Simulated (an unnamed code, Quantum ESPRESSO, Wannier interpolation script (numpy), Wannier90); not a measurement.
# MnPt3: Hall response at cheaper and tighter settings

Aim: repeat the whole chain for MnPt3 with tighter settings, and see what each step buys.

Program: the unnamed code. Level of theory: PBE, plane waves, spinors with spin–orbit coupling; Wannier interpolation. Results are calculated unless marked as measured.

Most raw output is cut from this account.

## 1. The structure

Symmetry: Pm-3m, No. 221, cubic system. Conventional cell: a = 3.900 Å, b = 3.900 Å, c = 3.900 Å, α = 90.00°, β = 90.00°, γ = 90.00°. Nearest to Mn lie 12 Pt at 2.76 Å. Pt has 4 Mn at 2.76 Å and 8 Pt at 2.76 Å nearest. Farther neighbours are not listed.

The cell is taken from the Crystallography Open Database. 

## 2. Self-consistent run, the unnamed code

Without spin–orbit coupling the anomalous Hall conductivity of a collinear magnet vanishes, so the run uses two-component states. It also sets the energy scale for the windows of the Wannier step. With the coupling on, the direction of the moments lowers the symmetry and decides which components may be finite. A path through the zone is solved too, as a test for the model.

Starting order: parallel moments, majority spin along (0.00, 0.00, 1.00).

input.yaml

```yaml
crystal:
  lattice:
    - [3.9, 0.0, 0.0]
    - [0.0, 3.9, 0.0]
    - [0.0, 0.0, 3.9]
  atoms:
    - { symbol: Mn, position: [0.0, 0.0, 0.0], spin: 3.5, spin_axis: [0.0, 0.0, 1.0] }
    - { symbol: Pt, position: [0.0, 0.5, 0.5] }
    - { symbol: Pt, position: [0.5, 0.0, 0.5] }
    - { symbol: Pt, position: [0.5, 0.5, 0.0] }
kpoints:
  mp_grid: { grid: [5, 5, 5] }
  band_path:
    path:
      - [0.0, 0.0, 0.0]
      - [0.0, 0.5, 0.0]
      - [0.5, 0.5, 0.0]
      - [0.0, 0.0, 0.0]
      - [0.5, 0.5, 0.5]
      - [0.0, 0.5, 0.0]
    npoints: 15
scf:
  occupations: { method: fermi_dirac, width: 0.05 }
  n_extra_bands: 37
  max_iter: 120
hamiltonian:
  xc: pbe
  pseudopotentials: { kind: nc_fr }
magnetization:
  noncollinear: true
  spin_orbit: true
basis:
  ecutwfc: 910.0
output:
  write_bands: true
  eigenvalues: true
checkpoint:
  write: ck
```

Started as:

```sh
> dft run input.yaml --threads 8 --pin off --max-ram 16384MiB --backend cpu --events-out ev --progress --plain --runs-dir out
```

It took 95 s on 8 threads of Arm Neoverse N1, shared host; peak memory 2.8 GiB.

Numbers from this step:

```yaml
fermi_energy: 21.65 eV
magnetization: 4.134 μB
```

The run ends ferromagnetic, in the typed pattern.

The cutoff lies under the one recommended for these potentials, to save time; total energies need not be converged at it.

## 3. Wannier functions

Hall sums need up to millions of k-points, far too many to solve directly. Wannier functions carry the Hamiltonian from a coarse mesh to any point. States in the frozen window are kept exactly on the mesh, and the wide outer window gives the s and p orbitals states to project on.

Trial orbitals: Mn 4s, Mn 4p, Mn 3d, Pt 6s, Pt 6p and Pt 5d (72 spinor functions). The windows are counted from the Fermi energy of the run before: outer to 41.2 eV above it, frozen to 2.0 eV.

input.yaml, the sections that differ from step 2:

```yaml
kpoints:
  mp_grid: { grid: [5, 5, 5] }
checkpoint:
  read: ck
  post_process_only: true
output:
  wannier:
    kmesh: [3, 3, 3]
    projections:
      - { species: Mn, l: s, shell: 4 }
      - { species: Mn, l: p, shell: 4 }
      - { species: Mn, l: d, shell: 3 }
      - { species: Pt, l: s, shell: 6 }
      - { species: Pt, l: p, shell: 6 }
      - { species: Pt, l: d, shell: 5 }
    seedname: w
    disentanglement:
      window: [11.71, 62.86]
      frozen_window: [11.71, 23.65]
      conv_tol: 1.0e-07
      mix: 1.0
    minimise: true
    conv_tol: 1.0e-05
    max_iter: 1500
    write_tb: true
    ahc: { kmesh: [12, 12, 12], sigma_tolerance_s_per_cm: 10.0 }
# crystal, scf, hamiltonian, magnetization, basis: as in step 2
```

The job ended after 13 min (8 threads; peak memory 4.2 GiB).

Numbers from this step:

```
gauge-invariant spread                         : 53.00 Å²
total spread                                   : 66.42 Å²
line searches of the spread                    : 73
subspace iterations                            : 64
mean miss of frozen states between mesh points : 0.005117 eV
```

The run warns that some states missed the solver's threshold; the test on the path below shows whether that reached the model.

## 4. Sums over the zone

Now the model is summed over the zone. Several meshes show the convergence; the finer ones use the symmetry of the state to skip equivalent points.

A script picks the subspace from the projections, lowers the spread by a short descent, and takes spin and orbital operators from the orthonormalised projections. Pairs of states closer than 0.02 eV are damped in the spin and orbital sums (the key broadening serves the optics alone). Meshes are rounded to multiples of the Wannier mesh, and the results are averaged over the point group, which imposes its zeros and equalities. The tops of the windows are set anew from the energies on the Wannier mesh. Vectors are given as (σ_yz, σ_zx, σ_xy). The axis is that of the majority spin, which the programs print as a positive magnetization (up less down electrons); the magnetic moment of electrons points against their spin, so papers that count along it give the other sign.

berry.in

```
seed = w
model = projections
fermi_energy = 21.64547
temperature = 300
threads = 8
electrons = 37
moments = -0.000 0.000 3.483  -0.000 -0.000 0.130  0.000 -0.000 0.130  0.000 0.000 0.124
meshes = 21 21 21  42 42 42  63 63 63
reduce_mesh = true
outer_window = 11.71 62.27
frozen_window = 11.71 23.65
subspace_iterations = 15
spread_steps = 150
start = atomic
broadening = 0.1
plane = -0.5 -0.0 -0.5  1 0 0  0 0 1
plane_points = 61
node_window = 0.2
node_mesh = 10
tight_binding_limit = true
bands_file = bands.tsv
path = 0 0 0  0 0.5 0  0.5 0.5 0  0 0 0  0.5 0.5 0.5  0 0.5 0
check_window = 1.5
```

Started as:

```sh
> python berry.py berry.in
```

Run time: 6.1 min. Hardware: 8 threads; peak memory 0.81 GiB.

Counting electrons on the dense mesh moves the Fermi energy by +21 meV from the typed one; the mesh and smearing of the self-consistent run and the miss of the model all enter. All sums of the script use the moved value.

The model follows the run's bands within 1.5 eV of the Fermi energy to 35 meV r.m.s. and 322 meV at worst, inside the 50 and 400 meV that were set as limits.

On the meshes from coarse to fine the Hall conductivity along the spin axis at 300 K reads -1331, -1392 and -1363 S/cm. The last step changes it by about 2 %, so at the Fermi energy the sum has settled for this model.

On the meshes from coarse to fine the spin Hall component z:xy at 300 K reads 737, 803 and 785 (hbar/e) S/cm. The last step changes it by about 2 %, so at the Fermi energy the sum has settled for this model.

T = 300 K, mesh [63, 63, 63]. Anomalous Hall conductivity, xy against shift of the Fermi energy, zero at the neutral filling:

| shift of the Fermi energy (eV) | anomalous Hall conductivity, xy (S/cm) |
| --- | --- |
| -1.50 | 1279 |
| -1.40 | 730 |
| -1.30 | 399 |
| -1.20 | 11 |
| -1.10 | -253 |
| -1.00 | -741 |
| -0.90 | -996 |
| -0.80 | -1092 |
| -0.65 | -761 |
| -0.55 | -1350 |
| -0.45 | -1824 |
| -0.35 | -1705 |
| -0.25 | -1960 |
| -0.15 | -1957 |
| -0.05 | -1589 |
| 0.00 | -1362 |
| 0.05 | -1177 |
| 0.15 | -824 |
| 0.25 | -582 |
| 0.35 | -586 |
| 0.45 | -480 |
| 0.55 | -298 |
| 0.65 | -273 |
| 0.80 | -374 |
| 0.90 | -384 |
| 1.00 | -326 |
| 1.10 | -279 |
| 1.20 | -239 |
| 1.30 | 50 |
| 1.40 | 258 |
| 1.50 | 235 |

T = 300 K, mesh [63, 63, 63]. The spin Hall conductivity, z:xy by shift of the Fermi energy, zero at the neutral filling:

| shift of the Fermi energy (eV) | spin Hall conductivity, z:xy ((hbar/e) S/cm) |
| --- | --- |
| -1.50 | -211 |
| -1.40 | -143 |
| -1.30 | -223 |
| -1.20 | -172 |
| -1.10 | -73.5 |
| -1.00 | 86.7 |
| -0.90 | 422 |
| -0.80 | 589 |
| -0.65 | 492 |
| -0.55 | 785 |
| -0.45 | 1072 |
| -0.35 | 1115 |
| -0.25 | 1016 |
| -0.15 | 972 |
| -0.05 | 872 |
| 0.00 | 785 |
| 0.05 | 722 |
| 0.15 | 602 |
| 0.25 | 443 |
| 0.35 | 544 |
| 0.45 | 558 |
| 0.55 | 484 |
| 0.65 | 397 |
| 0.80 | 317 |
| 0.90 | 244 |
| 1.00 | 203 |
| 1.10 | 175 |
| 1.20 | 142 |
| 1.30 | 145 |
| 1.40 | -4.5 |
| 1.50 | 87.8 |

## 5. The state with spin–orbit coupling, the unnamed code

The chain is run anew with the cutoff, the self-consistent mesh, the Wannier mesh and the top of the frozen window raised together, so their effects aren't told apart.

Starting order: parallel moments, majority spin along (0.00, 0.00, 1.00).

input.yaml, the sections that differ from step 3:

```yaml
kpoints:
  mp_grid: { grid: [6, 6, 6] }
  band_path:
    path:
      - [0.0, 0.0, 0.0]
      - [0.0, 0.5, 0.0]
      - [0.5, 0.5, 0.0]
      - [0.0, 0.0, 0.0]
      - [0.5, 0.5, 0.5]
      - [0.0, 0.5, 0.0]
    npoints: 15
basis:
  ecutwfc: 1040.0
output:
  write_bands: true
  eigenvalues: true
checkpoint:
  write: ck
# crystal, scf, hamiltonian, magnetization: as in step 3
```

Started as:

```sh
> dft run input.yaml --threads 8 --pin off --max-ram 16384MiB --backend cpu --events-out ev --progress --plain --runs-dir out
```

Run time: 3.1 min. Hardware: 8 threads; peak memory 3.3 GiB.

Numbers from this step:

```yaml
fermi_energy: 21.71 eV
magnetization: 4.129 μB
```

The run ends ferromagnetic, in the typed pattern.

Against the run before, the free energy moves by -178 meV an atom.

## 6. The Wannier set

The Wannier step is made anew for this run.

Trial orbitals: Mn 4s, Mn 4p, Mn 3d, Pt 6s, Pt 6p and Pt 5d (72 spinor functions). The windows are counted from the Fermi energy of the run before: outer to 41.2 eV above it, frozen to 3.0 eV.

input.yaml, the sections that differ from step 5:

```yaml
kpoints:
  mp_grid: { grid: [6, 6, 6] }
checkpoint:
  read: ck
  post_process_only: true
output:
  wannier:
    kmesh: [4, 4, 4]
    projections:
      - { species: Mn, l: s, shell: 4 }
      - { species: Mn, l: p, shell: 4 }
      - { species: Mn, l: d, shell: 3 }
      - { species: Pt, l: s, shell: 6 }
      - { species: Pt, l: p, shell: 6 }
      - { species: Pt, l: d, shell: 5 }
    seedname: w
    disentanglement:
      window: [11.71, 62.93]
      frozen_window: [11.71, 24.71]
      conv_tol: 1.0e-07
      mix: 1.0
    minimise: true
    conv_tol: 1.0e-05
    max_iter: 1500
    write_tb: true
    ahc: { kmesh: [12, 12, 12], sigma_tolerance_s_per_cm: 50.0 }
# crystal, scf, hamiltonian, magnetization, basis: as in step 5
```

Wall time 11 min (8 threads); peak memory 5.3 GiB.

Numbers from this step:

```
gauge-invariant spread                         : 55.36 Å²
total spread                                   : 69.25 Å²
line searches of the spread                    : 45
subspace iterations                            : 97
mean miss of frozen states between mesh points : 0.003282 eV
```

The run warns that some states missed the solver's threshold; the test on the path below shows whether that reached the model.

## 7. Berry-phase sums

The script again builds its own model from the overlaps and sums it.

berry.in

```
seed = w
model = projections
fermi_energy = 21.71127
temperature = 300
threads = 8
electrons = 37
moments = 0.000 0.000 3.505  -0.000 0.000 0.118  -0.000 -0.000 0.118  -0.000 -0.000 0.116
meshes = 20 20 20  44 44 44  64 64 64
reduce_mesh = true
outer_window = 11.71 62.27
frozen_window = 11.71 24.71
subspace_iterations = 15
spread_steps = 150
start = atomic
broadening = 0.05
plane = -0.5 -0.0 -0.5  1 0 0  0 0 1
plane_points = 61
node_window = 0.2
node_mesh = 10
tight_binding_limit = true
bands_file = bands.tsv
path = 0 0 0  0 0.5 0  0.5 0.5 0  0 0 0  0.5 0.5 0.5  0 0.5 0
check_window = 1.5
```

Started as:

```sh
> python berry.py berry.in
```

It took 7.2 min on 8 threads; peak memory 0.96 GiB; 30 min of CPU time.

Counting electrons on the dense mesh moves the Fermi energy by -33 meV from the typed one; the mesh and smearing of the self-consistent run and the miss of the model all enter. All sums of the script use the moved value.

The model follows the run's bands within 1.5 eV of the Fermi energy to 5.2 meV r.m.s. and 29 meV at worst, inside the 50 and 400 meV that were set as limits.

On the meshes from coarse to fine the Hall conductivity along the spin axis at 300 K reads -1365, -1390 and -1374 S/cm. The last step changes it by about 1 %, so at the Fermi energy the sum has settled for this model.

On the meshes from coarse to fine the spin Hall component z:xy at 300 K reads 805, 814 and 811 (hbar/e) S/cm. The last step changes it by under 1 %, so at the Fermi energy the sum has settled for this model.

## 8. Self-consistent run, the unnamed code

Starting order: parallel moments, majority spin along (0.00, 0.00, 1.00).

input.yaml, the sections that differ from step 6:

```yaml
kpoints:
  mp_grid: { grid: [7, 7, 7] }
  band_path:
    path:
      - [0.0, 0.0, 0.0]
      - [0.0, 0.5, 0.0]
      - [0.5, 0.5, 0.0]
      - [0.0, 0.0, 0.0]
      - [0.5, 0.5, 0.5]
      - [0.0, 0.5, 0.0]
    npoints: 15
basis:
  ecutwfc: 1310.0
output:
  write_bands: true
  eigenvalues: true
checkpoint:
  write: ck
# crystal, scf, hamiltonian, magnetization: as in step 6
```

Started as:

```sh
> dft run input.yaml --threads 8 --pin off --max-ram 16384MiB --backend cpu --events-out ev --progress --plain --runs-dir out
```

It took 4.1 min on 8 threads; peak memory 4.4 GiB.

Read from the output:

| Property | Result |
| --- | --- |
| Fermi energy | 21.70 eV |
| magnetization | 4.208 μB |

The run ends ferromagnetic, in the typed pattern.

Against the run before, the free energy moves by -35 meV an atom.

## 9. The Wannier set

Trial orbitals: Mn 4s, Mn 4p, Mn 3d, Pt 6s, Pt 6p and Pt 5d (72 spinor functions). The windows are counted from the Fermi energy of the run before: outer to 41.2 eV above it, frozen to 4.0 eV.

input.yaml, the sections that differ from step 8:

```yaml
kpoints:
  mp_grid: { grid: [7, 7, 7] }
checkpoint:
  read: ck
  post_process_only: true
output:
  wannier:
    kmesh: [5, 5, 5]
    projections:
      - { species: Mn, l: s, shell: 4 }
      - { species: Mn, l: p, shell: 4 }
      - { species: Mn, l: d, shell: 3 }
      - { species: Pt, l: s, shell: 6 }
      - { species: Pt, l: p, shell: 6 }
      - { species: Pt, l: d, shell: 5 }
    seedname: w
    disentanglement:
      window: [11.71, 62.92]
      frozen_window: [11.71, 25.7]
      conv_tol: 1.0e-07
      mix: 1.0
    minimise: true
    conv_tol: 1.0e-05
    max_iter: 1500
    write_tb: true
    ahc: { kmesh: [10, 10, 10], sigma_tolerance_s_per_cm: 25.0 }
# crystal, scf, hamiltonian, magnetization, basis: as in step 8
```

It took 16 min on 8 threads; peak memory 8.2 GiB.

Read from the output:

```yaml
gauge_invariant_spread: 57.20 Å²
total_spread: 71.80 Å²
line_searches_of_the_spread: 105
subspace_iterations: 132
mean_miss_of_frozen_states_between_mesh_points: 0.002051 eV
```

The run warns that some states missed the solver's threshold; the test on the path below shows whether that reached the model.

## 10. Sums over the zone

berry.in

```
seed = w
model = projections
fermi_energy = 21.70343
temperature = 300
threads = 8
electrons = 37
moments = 0.000 -0.000 3.509  -0.000 -0.000 0.143  0.000 -0.000 0.143  0.000 -0.000 0.141
meshes = 20 20 20  45 45 45  65 65 65
reduce_mesh = true
outer_window = 11.71 62.27
frozen_window = 11.71 25.70
subspace_iterations = 15
spread_steps = 150
start = atomic
broadening = 0.1
plane = -0.5 -0.0 -0.5  1 0 0  0 0 1
plane_points = 61
node_window = 0.2
node_mesh = 10
tight_binding_limit = true
bands_file = bands.tsv
path = 0 0 0  0 0.5 0  0.5 0.5 0  0 0 0  0.5 0.5 0.5  0 0.5 0
check_window = 1.5
```

Started as:

```sh
> python berry.py berry.in
```

Run time: 7.7 min. Hardware: 8 threads; peak memory 2 GiB.

Counting electrons on the dense mesh moves the Fermi energy by -32 meV from the typed one; the mesh and smearing of the self-consistent run and the miss of the model all enter. All sums of the script use the moved value.

The model follows the run's bands within 1.5 eV of the Fermi energy to 1.9 meV r.m.s. and 14 meV at worst, inside the 50 and 400 meV that were set as limits.

On the meshes from coarse to fine the Hall conductivity along the spin axis at 300 K reads -1405, -1325 and -1376 S/cm. The last step changes it by about 4 %.

On the meshes from coarse to fine the spin Hall component z:xy at 300 K reads 824, 830 and 821 (hbar/e) S/cm. The last step changes it by about 1 %, so at the Fermi energy the sum has settled for this model.

## 11. Side by side

| run | Hall conductivity along the spin axis (S/cm) | spin Hall conductivity ((hbar/e) S/cm) | miss along the path near the Fermi energy, r.m.s. (eV) | core-minutes |
| --- | --- | --- | --- | --- |
| 910 eV, SCF 5×5×5, Wannier 3×3×3 | -1362 | 785 | 0.0347 | 168 |
| 1040 eV, SCF 6×6×6, Wannier 4×4×4 | -1374 | 811 | 0.00519 | 174 |
| 1310 eV, SCF 7×7×7, Wannier 5×5×5 | -1376 | 821 | 0.00193 | 223 |

The runs together. Anomalous Hall conductivity against shift of the Fermi energy, zero at the neutral filling:

| shift of the Fermi energy (eV) | 910 eV, SCF 5×5×5, Wannier 3×3×3 (S/cm) | 1040 eV, SCF 6×6×6, Wannier 4×4×4 (S/cm) | 1310 eV, SCF 7×7×7, Wannier 5×5×5 (S/cm) |
| --- | --- | --- | --- |
| -1.50 | 1279 | 1279 | 1153 |
| -1.40 | 730 | 696 | 853 |
| -1.35 | 464 | 494 | 602 |
| -1.25 | 263 | 429 | 437 |
| -1.20 | 11 | 233 | 270 |
| -1.10 | -253 | -393 | -249 |
| -1.00 | -741 | -782 | -898 |
| -0.95 | -808 | -845 | -958 |
| -0.85 | -1143 | -1033 | -1101 |
| -0.75 | -1045 | -1072 | -1108 |
| -0.70 | -902 | -1018 | -1070 |
| -0.60 | -958 | -1252 | -1265 |
| -0.55 | -1350 | -1530 | -1597 |
| -0.45 | -1824 | -2184 | -2013 |
| -0.35 | -1705 | -2222 | -2220 |
| -0.30 | -1770 | -2253 | -2295 |
| -0.20 | -2025 | -2106 | -2292 |
| -0.10 | -1805 | -1810 | -1940 |
| -0.05 | -1589 | -1578 | -1664 |
| 0.00 | -1362 | -1374 | -1376 |
| 0.05 | -1177 | -1250 | -1122 |
| 0.10 | -1003 | -1023 | -847 |
| 0.20 | -660 | -735 | -536 |
| 0.30 | -586 | -795 | -798 |
| 0.35 | -586 | -748 | -716 |
| 0.45 | -480 | -519 | -480 |
| 0.55 | -298 | -336 | -317 |
| 0.60 | -233 | -270 | -270 |
| 0.70 | -335 | -296 | -290 |
| 0.75 | -365 | -332 | -323 |
| 0.85 | -378 | -355 | -347 |
| 0.95 | -371 | -345 | -366 |
| 1.00 | -326 | -310 | -345 |
| 1.10 | -279 | -275 | -286 |
| 1.20 | -239 | -233 | -254 |
| 1.25 | -146 | -113 | -191 |
| 1.35 | 264 | 176 | 50.6 |
| 1.40 | 258 | 86.3 | 15.1 |
| 1.50 | 235 | 182 | 129 |

## 12. Outcome

```json
{
  "Hall conductivity along the spin axis, 910 eV, SCF 5×5×5, Wannier 3×3×3": "-1362 S/cm",
  "Hall conductivity along the spin axis, 1040 eV, SCF 6×6×6, Wannier 4×4×4": "-1374 S/cm",
  "Hall conductivity along the spin axis, 1310 eV, SCF 7×7×7, Wannier 5×5×5": "-1376 S/cm"
}
```

What this shows: From the first to the last of the runs compared the Hall conductivity along the spin axis goes from -1362 to -1376 S/cm, at 1.3 times the cost; the last two runs differ by about 2, less than the last mesh step of their own sums (52), so at the Fermi energy no effect of these settings is shown. The spin Hall value goes 785 → 811 → 821. The net moment goes 4.13 → 4.13 → 4.21 μB, and the miss along the path 35 → 5.2 → 1.9 meV. Only the intrinsic part is computed; wherever there are carriers, scattering adds side-jump and skew parts of either sign. The typed magnetic state was kept; it was not shown to be the lowest, and a real sample may order otherwise.

[Logs and program files are shortened in this print: banners, set-up blocks, solver, clock and traceback lines can be left out without a mark of their own.]

[Logs are printed without paths, hosts, clocks, repeated set-up lines and the standing remarks that a program may print on its own settings, such as how far it seeks lower states.]

[Hosts, paths, dates, database ids (printed as entryN), source tags and the programs' standing remarks are cut or masked in the printed files.]

[Where a cell is said to come from a database of computed structures, the database is the Materials Project.]

[Lattice constants of own cells that a recipe calls measured were typed without a cited source.]

[This study's Quantum ESPRESSO runs used version 7.5.]
